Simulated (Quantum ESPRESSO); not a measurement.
# VSe2: magnetism against biaxial strain, part 2 of 2

Wanted: the trend of the moments of VSe2 with biaxial strain.

Quantum ESPRESSO 7.5; PBE with U = 3.2 eV on V d (ortho-atomic projectors); plane waves with GBRV 1.5 PBE potentials, no spin-orbit coupling.

So far, absolute magnetization (μB): step 2 (biaxial 0.96, ferro +) 1.99.

### Step 4. Biaxial 0.96, no spin polarisation

pw.in reads:

```
&CONTROL
  calculation = 'scf'
  prefix = 'pwscf'
  outdir = './tmp'
  pseudo_dir = './pseudo'
  disk_io = 'nowf'
  tprnfor = .true.
  tstress = .true.
/
&SYSTEM
  ibrav = 0
  nat = 3
  ntyp = 2
  ecutwfc = 40
  ecutrho = 280
  nbnd = 20
  occupations = 'smearing'
  smearing = 'fd'
  degauss = 0.00367493
/
&ELECTRONS
  conv_thr = 6d-09
  electron_maxstep = 150
  mixing_beta = 0.3
/
ATOMIC_SPECIES
V      50.9415 v_pbe_v1.4.uspp.F.UPF
Se     78.9710 se_pbe_v1.uspp.F.UPF
CELL_PARAMETERS bohr
   6.0882440393    0.0000000000    0.0000000000
  -3.0441220196    5.2725735397    0.0000000000
   0.0000000000    0.0000000000   11.5348882647
ATOMIC_POSITIONS crystal
V       0.0000000000    0.0000000000    0.0000000000
Se      0.6666666700    0.3333333300    0.7587290600
Se      0.3333333300    0.6666666700    0.2412709400
K_POINTS automatic
8 8 4 0 0 0
HUBBARD {ortho-atomic}
U V-3d 3.2000
```

On the command line:

```console
> OMP_NUM_THREADS=1 mpirun -n 2 pw.x -nk 2 -in pw.in > pw.out
```

The log of the run:

```text
     [... lines left out ...]
Program PWSCF v.7.5 starts
     [... lines left out ...]
     number of atoms/cell      =            3
     [... lines left out ...]
     number of electrons       =        25.00
     number of Kohn-Sham states=           20
     kinetic-energy cutoff     =      40.0000  Ry
     charge density cutoff     =     280.0000  Ry
     scf convergence threshold =      6.0E-09
     [... lines left out ...]
     12 Sym. Ops., with inversion, found
     [... lines left out ...]
     number of k points=    35  Fermi-Dirac smearing, width (Ry)=  0.0037
     [... lines left out ...]
     iteration # 13     ecut=    40.00 Ry     beta= 0.30
     [... lines left out ...]
     Tr[ns(  1)] =   4.02511
     [... lines left out ...]
     the Fermi energy is    10.3685 ev
!    total energy              =    -232.12413550 Ry
     estimated scf accuracy    <          3.9E-10 Ry
     smearing contrib. (-TS)   =      -0.00160408 Ry
     [... lines left out ...]
     convergence has been achieved in  13 iterations
     [... lines left out ...]
     Total force =     0.118991     Total SCF correction =     0.000024
     [... lines left out ...]
          total   stress  (Ry/bohr**3)                   (kbar)     P=      179.63
     [... lines left out ...]
```

Run time: 12 s. Hardware: 2 MPI ranks of Intel Xeon Platinum 8375C at 2.90GHz (Ice Lake), shared host; peak memory 0.25 GiB; 24 s of CPU time.

Read from the output:

* smearing term TS: 0.02182 eV
* pressure: 17.96 GPa
* final state: non-magnetic (no spin polarisation)

### Step 5. Biaxial 1.04, ferro +

pw.in: that of step 4 with these lines changed.

```diff
@@ -15,3 +15,3 @@
   ecutrho = 280
-  nbnd = 20
+  nbnd = 21
   occupations = 'smearing'
@@ -19,2 +19,5 @@
   degauss = 0.00367493
+  nspin = 2
+  starting_magnetization(1) = 0.1538
+  starting_magnetization(2) = 0
 /
@@ -29,4 +32,4 @@
 CELL_PARAMETERS bohr
-   6.0882440393    0.0000000000    0.0000000000
-  -3.0441220196    5.2725735397    0.0000000000
+   6.5955977092    0.0000000000    0.0000000000
+  -3.2977988546    5.7119546680    0.0000000000
    0.0000000000    0.0000000000   11.5348882647
```

The log of the run:

```text
     [... lines left out ...]
Program PWSCF v.7.5 starts
     [... lines left out ...]
     number of atoms/cell      =            3
     [... lines left out ...]
     number of electrons       =        25.00
     number of Kohn-Sham states=           21
     kinetic-energy cutoff     =      40.0000  Ry
     charge density cutoff     =     280.0000  Ry
     scf convergence threshold =      6.0E-09
     [... lines left out ...]
     12 Sym. Ops., with inversion, found
     [... lines left out ...]
     number of k points=    35  Fermi-Dirac smearing, width (Ry)=  0.0037
     [... lines left out ...]
     iteration # 18     ecut=    40.00 Ry     beta= 0.30
     [... lines left out ...]
     Magnetic moment per site  (integrated on atomic sphere of radius R)
     atom   1 (R=0.295)  charge= 10.9547  magn=  1.6468
     atom   2 (R=0.295)  charge=  3.7328  magn= -0.2259
     atom   3 (R=0.295)  charge=  3.7328  magn= -0.2259
     [... lines left out ...]
     Tr[ns(  1)] (up, down, total) =   2.89652  0.88412  3.78064
     [... lines left out ...]
     the Fermi energy is     7.5516 ev
!    total energy              =    -232.19467646 Ry
     estimated scf accuracy    <          4.5E-09 Ry
     smearing contrib. (-TS)   =      -0.00131922 Ry
     [... lines left out ...]
     total magnetization       =     1.28 Bohr mag/cell
     absolute magnetization    =     2.55 Bohr mag/cell
     convergence has been achieved in  18 iterations
     [... lines left out ...]
     Total force =     0.040180     Total SCF correction =     0.000047
     [... lines left out ...]
          total   stress  (Ry/bohr**3)                   (kbar)     P=       37.08
     [... lines left out ...]
```

Run time: 38 s. Hardware: 2 MPI ranks; peak memory 0.31 GiB; 76 s of CPU time.

This step gave:

```yaml
smearing_term_ts: 0.01795 eV
pressure: 3.708 GPa
magnetization: 1.277 μB
absolute_magnetization: 2.55 μB
final_state: ferromagnetic
largest_moment: 1.647 μB
```

### Step 6. All points

The runs not shown differ from these in the moved quantity alone.

States, by row:

```tsv
biaxial	ferro +	antiferro q=(0,1/2,1/2) +-	no spin polarisation
0.96	ferromagnetic	antiferromagnetic	non-magnetic
0.98	ferromagnetic	antiferromagnetic	non-magnetic
1	ferromagnetic	antiferromagnetic	non-magnetic
1.02	ferromagnetic	antiferromagnetic	non-magnetic
1.04	ferromagnetic	antiferromagnetic	non-magnetic
```

Largest site moment against biaxial:

```tsv
biaxial (factor)	ferro + (μB)	antiferro q=(0,1/2,1/2) +- (μB)
0.9600	1.32	1.29
0.9800	1.40	1.36
1.0000	1.49	1.42
1.0200	1.57	1.49
1.0400	1.65	1.56
```

Energy less that of the parallel start against biaxial; values in meV a seeded atom:

```tsv
biaxial (factor)	antiferro q=(0,1/2,1/2) +-	no spin polarisation
0.9600	-96.1	271
0.9800	-107	356
1.0000	-122	435
1.0200	-141	510
1.0400	-164	581
```

The energy over the lowest by biaxial; values in meV an atom:

```tsv
biaxial (factor)	ferro +	antiferro q=(0,1/2,1/2) +-	no spin polarisation
0.9600	284	252	375
0.9800	190	155	309
1.0000	123	82.5	268
1.0200	78.9	31.8	249
1.0400	54.8	0	249
```

### Step 7. Outcome

| Item | Value |
| --- | --- |
| moment, parallel start | 1.32 to 1.65 μB |
| states met from these starts | antiferromagnetic and ferromagnetic |

**Reading.** The moment of the parallel start goes from 1.32 μB at 0.96 to 1.65 μB at 1.04. The net moment of the cell goes from 1.21 to 1.28 μB. The radius of the spheres follows the nearest distance, so part of the change of the site moments is the spheres'. The largest moment of the start antiferro q=(0,1/2,1/2) +- lies between 1.29 and 1.56 μB. Under a U these runs seem to end in unlike orbital states: the fillings of their corrected shells differ, or their energies lie too far apart for exchange alone. The differences are then no exchange energies, and the ranking says little of the magnetic order. Seeding all runs from one set of occupation matrices is the usual remedy. Degenerate orbitals of a corrected shell are partly filled. Whether a state of lower symmetry lies under this one was not tested; under a U it often does.

[Logs and program files are shortened in this print: banners, set-up blocks, solver, clock and traceback lines can be left out without a mark of their own.]

[Logs are printed without paths, hosts, clocks, repeated set-up lines and the standing remarks that a program may print on its own settings, such as how far it seeks lower states.]

[Hosts, paths, dates, database ids (printed as entryN), source tags and the programs' standing remarks are cut or masked in the printed files.]

[Where a cell is said to come from a database of computed structures, the database is the Materials Project.]
